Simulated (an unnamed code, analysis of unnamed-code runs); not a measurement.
# The vacancy V_O (F centre) in MgO (Fm-3m) at charge +1

One charge state (+1) of a vacancy in MgO (Fm-3m), run in a cell of 54 host atoms with 1 O taken out.

Method: plane-wave PAW DFT, PBEsol; relaxation and single points of a defect supercell at fixed charge in a uniform background, in the unnamed code.

### Step 1. Set-up

The cell holds 53 atoms: 27 Mg and 26 O. Cell: a = 8.940 Å, b = 8.940 Å, c = 8.940 Å, α = 60.0°, β = 60.0°, γ = 60.0°. It derives from MgO (space group Fm-3m). Nearest the centre at fractional (0.500, 0.500, 0.500): Mg46 at 2.11 Å, Mg50 at 2.11 Å, Mg34 at 2.11 Å, Mg28 at 2.11 Å, Mg44 at 2.11 Å, Mg32 at 2.11 Å, O29 at 2.98 Å, O12 at 2.98 Å. The cell carries charge +1.

Coordinates:

```xyz
53
Lattice="0.0000 6.3216 6.3216 6.3216 0.0000 6.3216 6.3216 6.3216 0.0000" Properties=species:S:1:pos:R:3 pbc="T T T"
Mg    0.0000    0.0000    0.0000
O     2.1072    2.1072    2.1072
Mg    2.1072    2.1072    0.0000
O     4.2144    4.2144    2.1072
Mg    4.2144    4.2144    0.0000
O     6.3216    6.3216    2.1072
Mg    2.1072    0.0000    2.1072
O     4.2144    2.1072    4.2144
Mg    4.2144    2.1072    2.1072
O     6.3216    4.2144    4.2144
Mg    6.3216    4.2144    2.1072
O     8.4288    6.3216    4.2144
Mg    4.2144    0.0000    4.2144
O     6.3216    2.1072    6.3216
Mg    6.3216    2.1072    4.2144
O     8.4288    4.2144    6.3216
Mg    8.4288    4.2144    4.2144
O    10.5360    6.3216    6.3216
Mg    0.0000    2.1072    2.1072
O     2.1072    4.2144    4.2144
Mg    2.1072    4.2144    2.1072
O     4.2144    6.3216    4.2144
Mg    4.2144    6.3216    2.1072
O     6.3216    8.4288    4.2144
Mg    2.1072    2.1072    4.2144
O     4.2144    4.2144    6.3216
Mg    4.2144    4.2144    4.2144
Mg    6.3216    6.3216    4.2144
O     8.4288    8.4288    6.3216
Mg    4.2144    2.1072    6.3216
O     6.3216    4.2144    8.4288
Mg    6.3216    4.2144    6.3216
O     8.4288    6.3216    8.4288
Mg    8.4288    6.3216    6.3216
O    10.5360    8.4288    8.4288
Mg    0.0000    4.2144    4.2144
O     2.1072    6.3216    6.3216
Mg    2.1072    6.3216    4.2144
O     4.2144    8.4288    6.3216
Mg    4.2144    8.4288    4.2144
O     6.3216   10.5360    6.3216
Mg    2.1072    4.2144    6.3216
O     4.2144    6.3216    8.4288
Mg    4.2144    6.3216    6.3216
O     6.3216    8.4288    8.4288
Mg    6.3216    8.4288    6.3216
O     8.4288   10.5360    8.4288
Mg    4.2144    4.2144    8.4288
O     6.3216    6.3216   10.5360
Mg    6.3216    6.3216    8.4288
O     8.4288    8.4288   10.5360
Mg    8.4288    8.4288    8.4288
O    10.5360   10.5360   10.5360
```

Screening for the image-charge correction: ε∞ = 3.25, ε0 = 10.37, from a response run on this crystal (DFPT, PBEsol) at that run's own cell.

The cell's shortest repeat is 8.9 Å.

The run is spin-polarised, with the moment locked to 1 μB.

### Step 2. Geometry, PBEsol

Random displacements of about 0.05 Å break the site symmetry at the start, so that the relaxation can reach a distorted minimum if there is one. Forces are taken at the zone centre alone. The cell holds 1 electron fewer than the neutral one, with a uniform background that keeps it neutral on the whole. The electron count is odd, so at least one spin is unpaired; this run locks the moment at 1 μB.

The input, qp1_M1.relax_smeared/input.yaml:

```yaml
crystal:
  lattice:
    - [0.0, 2.1072019, 2.1072019]
    - [2.1072019, 0.0, 2.1072019]
    - [2.1072019, 2.1072019, 0.0]
  atoms:
    - { symbol: Mg, position: [0.0, 0.0, 0.0] }
    - { symbol: O, position: [0.5, 0.5, 0.5] }
  supercell: [3, 3, 3]
  defects: [{ vacancy: 27 }]
total_charge: 1
basis:
  ecutwfc: 420
  xc_grid: 2
hamiltonian:
  xc: pbesol
kpoints:
  mp_grid: { grid: [1, 1, 1] }
magnetization:
  spin_polarized: true
  initial_magnetization: 1
  spin_locking: { lock_magnetization: hard }
scf:
  occupations: { method: fermi_dirac, width: 0.01 }
  max_iter: 100
output:
  forces: true
  charged_corrections: { epsilon: 3.25, static_epsilon: 10.37 }
relax:
  f_tol: 0.01
  max_steps: 80
  random_displacement: { amplitude: 0.05, seed: 7 }
checkpoint:
  write: "../qp1_M1.relax_smeared.run"
  compress: false
  write_wavefunctions: true
  write_every: 100000
```

Command:

```console
$ dft run input.yaml --threads 4 --pin off --max-ram 7536MiB --backend cpu --events-out ev --progress --plain --runs-dir out
```

Numbers of over 12 decimals in the logs are rounded to 6 here.

The program printed:

```text
[... repeated set-up lines and file paths are left out, and long positions are rounded to six places ...]
Engine: dft, x86_64-unknown-linux-gnu
Pseudopotentials: kind: paw
Pseudopotential: Mg, paw, valence charge 10, recommended cutoff 420 eV (normal), Mg.paw
Pseudopotential: O, paw, valence charge 6, recommended cutoff 420 eV (normal), O.paw
Functional definition: PBEsol
  exchange = pbesol_x
  correlation = pbesol_c
Crystal: 53 atoms, lattice volume = 505.257 Å³
Basis set: ecut = 420 eV, 9841 PW (Γ), exchange–correlation on 120×120×120 points (8 copies of the dense FFT grid, shifted against one another)
Bands: 266, of which v1, the nominal top of the filled ones, is band 213 counted from 1 (212 counted from 0)
Symmetry: 1 space group operations
k-points: 1
Non-local potential: Mg, projectors of the file, l = 0: 3, l = 1: 2, l = 2: 1
Non-local potential: O, projectors of the file, l = 0: 2, l = 1: 2, l = 2: 1
PAW form: soft (Blöchl's): semilocal exchange-correlation on the pseudo side does not see the compensation charge
PAW frozen core: Mg, regenerated for the run's functional, and the local potential with it (the file was generated under x = pbe(κ = 0.804, μ = 0.219515), c = pbe(β = 0.066725))
PAW frozen core: O, regenerated for the run's functional, and the local potential with it (the file was generated under x = pbe(κ = 0.804, μ = 0.219515), c = pbe(β = 0.066725))
PAW one-centre angular grid: Mg, 110 points (default); XC on 64 Gauss nodes
PAW one-centre angular grid: O, 110 points (default); XC on 64 Gauss nodes
Initial density: superposition of atomic densities (chi_scale 0.1, normalization cell, long waves kept (reshape's long-wave potential 0.32 eV rms))
Starting moments: Σ|m| = 1 μB on 53 of 53 sites
Initial wavefunctions: pseudopotential atomic-orbital guess
Functional: x = pbesol(κ = 0.804, μ = 0.123457), c = pbesol(β = 0.046)
SCF iter   1: F=—  HF=-66292.912697 eV  |F-HF|=—  |Δ(HF+E_count)|=         —  Δρ=4.01e-2 (↑3.63e-2 ↓4.01e-2)  dr2=1.54e1  dr2_m=7.95e-2  M=1.000 μB ∫|m|=1.035 μB  β_m=0.30  ethr=3.10e-3  ⟨swp⟩=5.0  Hψ=1813  notcnv=0  defer=35
preconditioner: auto → Resta (q_TF=auto, 2.651 Å⁻¹)  ε∞=3.5  [insulator: Δε(μ)=0.686 eV  Ē_g=15.138 eV  σ=0.010 eV  W_gap=1.00  n_scr=168 (ndim 8)  ℏωp=23.9 eV  f_vac=0.000  D(μ)=0.00/eV (n_scr^D=0)  ε∞_Penn≈3.5]
spin=Collinear: Resta preconditioning applied to the charge; magnetization (m = ρ↑ − ρ↓) channel mixes plain (no charge-response kernel on spin).
SCF iter   2: F=—  HF=-66291.046992 eV  |F-HF|=—  |Δ(HF+E_count)|=    1.87e0  Δρ=2.79e-2 (↑2.53e-2 ↓2.79e-2)  dr2=7.96e0  dr2_m=4.39e-2  M=1.000 μB ∫|m|=1.037 μB  β_m=0.63  ethr=3.10e-3  ⟨swp⟩=2.0  Hψ=621  notcnv=0  defer=98
SCF iter   3: F=—  HF=-66290.541417 eV  |F-HF|=—  |Δ(HF+E_count)|=   5.06e-1  Δρ=4.40e-3 (↑4.40e-3 ↓4.37e-3)  dr2=2.46e-1  dr2_m=8.53e-4  M=1.000 μB ∫|m|=1.046 μB  β_m=0.70  ethr=1.87e-3  ⟨swp⟩=2.5  Hψ=817  notcnv=0  defer=98
SCF iter   4: F=—  HF=-66290.594661 eV  |F-HF|=—  |Δ(HF+E_count)|=   5.32e-2  Δρ=1.79e-3 (↑1.66e-3 ↓1.79e-3)  dr2=5.04e-2  dr2_m=7.96e-5  M=1.000 μB ∫|m|=1.046 μB  β_m=0.66  ethr=5.78e-5  ⟨swp⟩=2.5  Hψ=736  notcnv=0  defer=98
SCF iter   5: F=—  HF=-66290.590719 eV  |F-HF|=—  |Δ(HF+E_count)|=   3.94e-3  Δρ=4.54e-4 (↑4.46e-4 ↓4.54e-4)  dr2=2.38e-3  dr2_m=2.12e-5  M=1.000 μB ∫|m|=1.046 μB  β_m=0.79  ethr=1.19e-5  ⟨swp⟩=2.5  Hψ=734  notcnv=0  defer=98
SCF iter   6: F=—  HF=-66290.591737 eV  |F-HF|=—  |Δ(HF+E_count)|=   1.02e-3  Δρ=2.29e-4 (↑2.24e-4 ↓2.29e-4)  dr2=6.88e-4  dr2_m=9.25e-7  M=1.000 μB ∫|m|=1.044 μB  β_m=0.70  ethr=5.60e-7  ⟨swp⟩=2.0  Hψ=652  notcnv=0  defer=98
SCF iter   7: F=—  HF=-66290.591672 eV  |F-HF|=—  |Δ(HF+E_count)|=   6.48e-5  Δρ=3.31e-5 (↑3.29e-5 ↓3.31e-5)  dr2=1.26e-5  dr2_m=6.54e-8  M=1.000 μB ∫|m|=1.044 μB  β_m=0.80  ethr=1.62e-7  ⟨swp⟩=2.0  Hψ=644  notcnv=0  defer=98
SCF iter   8: F=—  HF=-66290.591683 eV  |F-HF|=—  |Δ(HF+E_count)|=   1.08e-5  Δρ=1.33e-5 (↑1.33e-5 ↓1.32e-5)  dr2=2.38e-6  dr2_m=1.11e-8  M=1.000 μB ∫|m|=1.044 μB  β_m=0.81  ethr=5.88e-10  ⟨swp⟩=4.0  Hψ=1520  notcnv=0
SCF iter   9: F=-66290.591683 eV  HF=-66290.591684 eV  |F-HF|=5.75e-7  |Δ(HF+E_count)|=   7.30e-7  Δρ=7.91e-6 (↑7.46e-6 ↓7.91e-6)  dr2=9.02e-7  dr2_m=2.25e-9  M=1.000 μB ∫|m|=1.044 μB  ethr=5.59e-10  ⟨swp⟩=3.0  Hψ=1174  notcnv=0
SCF 1 converged in 9 iterations: F = -66290.591683 eV  dr2 = 9.02e-7
  greatest PAW one-centre occupation: 1.000 electrons in one spin orbital (limit 2), on the Mg atom at site 16 (counted from 0), in its partial waves of l = 0
relax step   1: F+E_penalty+E_count = -66290.59168314 eV  Δ(F+E_penalty+E_count) = +0.000e0 eV  max|allowed force component| = 2.099e0 eV/Å  Δτ_max = 0.0000 Å  (9 SCF iters, dr2 threshold 2.50e-6 eV, accepted)
[... the SCF cycles and remarks between the steps are left out from here to the last step ...]
relax step   2: F+E_penalty+E_count = -66291.78989785 eV  Δ(F+E_penalty+E_count) = -1.198e0 eV  max|allowed force component| = 7.581e-1 eV/Å  Δτ_max = 0.1321 Å  (6 SCF iters, dr2 threshold 1.00e-4 eV, accepted)
relax step   3: F+E_penalty+E_count = -66292.06875593 eV  Δ(F+E_penalty+E_count) = -2.789e-1 eV  max|allowed force component| = 1.660e-2 eV/Å  Δτ_max = 0.0569 Å  (5 SCF iters, dr2 threshold 3.59e-5 eV, accepted)
relax step   4: F+E_penalty+E_count = -66292.06876156 eV  Δ(F+E_penalty+E_count) = -5.628e-6 eV  max|allowed force component| = 1.652e-2 eV/Å  Δτ_max = 0.0000 Å  (4 SCF iters, accepted)
SCF iter   1: F=—  HF=-66292.069624 eV  |F-HF|=—  |Δ(HF+E_count)|=         —  Δρ=8.21e-5 (↑7.44e-5 ↓8.21e-5)  dr2=1.18e-4  dr2_m=2.26e-7  M=1.000 μB ∫|m|=1.050 μB  β_m=0.30  ethr=1.79e-7  ⟨swp⟩=4.5  Hψ=1085  notcnv=0  defer=94
SCF iter   2: F=—  HF=-66292.069603 eV  |F-HF|=—  |Δ(HF+E_count)|=   2.08e-5  Δρ=5.88e-5 (↑5.34e-5 ↓5.88e-5)  dr2=5.98e-5  dr2_m=1.11e-7  M=1.000 μB ∫|m|=1.050 μB  β_m=0.65  ethr=2.77e-8  ⟨swp⟩=1.0  Hψ=612  notcnv=0  defer=94
SCF iter   3: F=—  HF=-66292.068909 eV  |F-HF|=—  |Δ(HF+E_count)|=   6.95e-4  Δρ=8.19e-6 (↑8.05e-6 ↓8.19e-6)  dr2=9.35e-7  dr2_m=4.01e-10  M=1.000 μB ∫|m|=1.050 μB  β_m=0.62  ethr=1.41e-8  ⟨swp⟩=2.0  Hψ=809  notcnv=0  defer=94
SCF iter   4: F=—  HF=-66292.068909 eV  |F-HF|=—  |Δ(HF+E_count)|=   9.14e-8  Δρ=3.14e-6 (↑3.10e-6 ↓3.14e-6)  dr2=1.31e-7  dr2_m=1.43e-10  M=1.000 μB ∫|m|=1.050 μB  β_m=0.74  ethr=2.35e-11  ⟨swp⟩=4.0  Hψ=1737  notcnv=0
SCF iter   5: F=-66292.068909 eV  HF=-66292.068909 eV  |F-HF|=7.03e-9  |Δ(HF+E_count)|=   1.87e-8  Δρ=9.95e-7 (↑9.57e-7 ↓9.95e-7)  dr2=1.55e-8  dr2_m=1.49e-11  M=1.000 μB ∫|m|=1.050 μB  ethr=2.35e-11  ⟨swp⟩=3.0  Hψ=1386  notcnv=0
SCF 5 converged in 5 iterations: F = -66292.068909 eV  dr2 = 1.55e-8
relax step   5: F+E_penalty+E_count = -66292.06890878 eV  Δ(F+E_penalty+E_count) = -1.472e-4 eV  max|allowed force component| = 3.557e-4 eV/Å  Δτ_max = 0.0016 Å  (5 SCF iters, accepted)
NSCF: frozen V_eff on 1 k-points
the band table was solved once a step of the walk had ended and its energy, with any forces and stress, was formed, with the checks that follow a solve (2093 applications of the Hamiltonian). They found nothing against the state; [...]
SCF converged after 5 iterations
Magnetization: 1.0000 μB (213.0000 up, 212.0000 down)
Absolute magnetization: 1.0487 μB (∫|ρ↑−ρ↓|, with the PAW one-centre terms)
Spin contamination: 0.0026 ħ² per cell (⟨S²⟩ above its minimum at these occupations)
Per-site moments (μB) at R_I (Å): [(0.000147447, 0.863249), (0.000517963, 0.868125), (0.0014355, 0.868129), [... 50 left out ...]
Free energy (F): -66292.068909 eV
Harris-Foulkes:  -66292.068909 eV  (|F-HF|=7.03e-9)
Internal energy: -66292.068909 eV  (E = F + TS)
E sigma→0 (E₀):  -66292.068909 eV
Fermi energy:    10.067233 (↑ 11.208990, ↓ 9.308450) eV
--- Per-component energies (eV) ---
  E_band       = -7951.424840
  E_kinetic    = 6701.759847
  E_local      = -43812.460687  (includes V_loc(G=0)·N_el)
  E_nonlocal   = 3832.245485
  E_hartree    = 15228.644751
  E_xc         = -2722.000623
  E_vxc        = -3507.378115  (∫ρ·V_xc dr)
  E_paw        = -11543.328096  (= ΣΔE_a)
  E_vpaw       = -1622.953166  (= ΣTr[D̂ρ^β])
  E_aug_tail   = 0.065481  (compensation charges beyond the density's cutoff)
  E_ewald      = -33979.501834
  E_core_change = 2.506767  (= ΣΔE_core)
  E_smearing   = -0.000000  (= −TS)
  E_closure    = -0.000000  (closes the sum)
  E_deformation_potential = 18.125586  (in the stress; not in F)
  Σ components = -66292.068909   (vs F -66292.068909, Δ=0.00e0)
--- Forces (eV/Å), atoms counted from 1 ---
  atom   1  Mg    -0.00016950     0.00010575     0.00005577
  atom   2  O      0.00016303     0.00004249     0.00011551
  [... 9 atoms left out ...]
  atom  12  O     -0.00006556     0.00003613     0.00023076
  [... 3 atoms left out ...]
  atom  16  O     -0.00009225     0.00018543    -0.00001955
  [... 11 atoms left out ...]
  atom  28  Mg    -0.00011418     0.00004719     0.00031738
  atom  29  O     -0.00001714    -0.00011499    -0.00006355
  [... 1 atom left out ...]
  atom  31  O      0.00004283     0.00013876    -0.00015530
  atom  32  Mg    -0.00000927     0.00021946     0.00003935
  [... 1 atom left out ...]
  atom  34  Mg    -0.00025718    -0.00001763     0.00001516
  [... 9 atoms left out ...]
  atom  44  Mg     0.00023794     0.00010674     0.00004288
  [... 1 atom left out ...]
  atom  46  Mg    -0.00020955    -0.00035506    -0.00000070
  [... 3 atoms left out ...]
  atom  50  Mg    -0.00006364     0.00003720    -0.00021401
  [... 3 atoms left out ...]
  max |Σ_I F_I| component: 1.80e-4 eV/Å
--- Charged-cell corrections in eV (Makov–Payne, q = +1.000 e, ε = 10.370) ---
  F (periodic)     = -66292.068909  (uncorrected; the corrections below are reported, never added to it)
  E_corr1          = +0.251775  (monopole, q²α_M/2εL)
  F Makov-Payne    = -66291.817134  (F + E_corr1; no measured alignment; for a localised charge, not one spread in a band: unchecked)
  no potential alignment in this run, which stands beside a crystal: run the host's input off dft write-host-input, and read the two finished runs by dft place-levels (neither reads a slab, a wire or a sheet, whose cell leaves a vacuum)
--- Band table (eV) ---
  k-point 0 ↑: bands = ["-64.1760", "-64.1744", "-64.1744", "-64.1744", [... 258 left out ...] "20.1154", "20.1154", "20.2069", "20.2070"]
  k-point 0 ↓: bands = ["-64.1663", "-64.1648", "-64.1648", "-64.1648", [... 258 left out ...] "20.2162", "20.2162", "20.2191", "20.2191"]
--- Relaxed structure (5 steps of the walk, 5 accepted, 0 SCFs on fresh bases) ---
  F+E_penalty+E_count = -66292.06890878 eV   max|allowed force component| = 3.557e-4 eV/Å
  atoms:
    - { symbol: Mg, position: [-0.000980, 0.000617, 9.809258363255345e-5] }
    - { symbol: O, position: [0.165481, 0.167072, 0.166554] }
    [... 9 atoms left out ...]
    - { symbol: O, position: [0.168566, 0.500614, 0.830553] }
    [... 3 atoms left out ...]
    - { symbol: O, position: [0.168567, 0.831070, 0.500096] }
    [... 11 atoms left out ...]
    - { symbol: Mg, position: [0.324032, 0.325627, 0.675086] }
    - { symbol: O, position: [0.499023, 0.500615, 0.830551] }
    [... 1 atom left out ...]
    - { symbol: O, position: [0.499023, 0.831070, 0.169641] }
    - { symbol: Mg, position: [0.324033, 0.675603, 0.325109] }
    [... 1 atom left out ...]
    - { symbol: Mg, position: [0.324034, 0.675603, 0.675085] }
    [... 9 atoms left out ...]
    - { symbol: Mg, position: [0.674010, 0.325627, 0.325109] }
    [... 1 atom left out ...]
    - { symbol: Mg, position: [0.674011, 0.325627, 0.675088] }
    [... 3 atoms left out ...]
    - { symbol: Mg, position: [0.674010, 0.675604, 0.325109] }
    [... 3 atoms left out ...]
```

Wall time 12 s (4 threads of Intel Xeon 6975P-C (Granite Rapids), shared host); peak memory 1.2 GiB; 42 s of CPU time.

Step by step:

```csv
step,energy less that of the first step (eV),largest force component (eV/Å)
1,0.0000,2.0991
2,-1.1982,0.7581
3,-1.4771,0.0166
4,-1.4771,0.0165
5,-1.4772,0.0004
```

The atoms that moved most (Å, from the sites as typed, ahead of the random displacement, the mean shift of all atoms taken out):

```csv
atom,dx,dy,dz,length
Mg46,0.000,0.105,0.000,0.105
Mg28,0.000,0.000,-0.105,0.105
Mg32,0.000,-0.105,0.000,0.105
Mg50,0.000,0.000,0.105,0.105
Mg44,-0.105,0.000,0.000,0.105
Mg34,0.105,0.000,0.000,0.105
O26,0.018,0.018,0.000,0.026
O33,-0.018,0.000,-0.018,0.026
```

The largest force component ends at 0.0004 eV/Å, within the tolerance of 0.01 eV/Å. The energy fell by 1.48 eV, counted from the randomly displaced start.

Neighbours of the ideal centre at the end:

```csv
atom,distance (Å)
Mg46,2.207
Mg44,2.208
Mg50,2.210
Mg28,2.215
Mg34,2.217
Mg32,2.218
O39,2.947
O45,2.949
O43,2.950
O24,2.952
O22,2.953
O29,2.954
O26,2.955
O33,2.956
O31,2.957
O12,2.959
```

[end of part 1 of 2]

[Logs are printed without paths, hosts, clocks, repeated set-up lines and the standing remarks that a program may print on its own settings, such as how far it seeks lower states.]

[Hosts, paths, dates, database ids (printed as entryN), source tags and the programs' standing remarks are cut or masked in the printed files.]

[A defect's name tells the site on which it was built; relaxed atoms can leave that site.]

[For some hosts the program warned that the k-mesh of the response run may be too coarse for force constants and the static dielectric constant; such warnings are not shown here.]
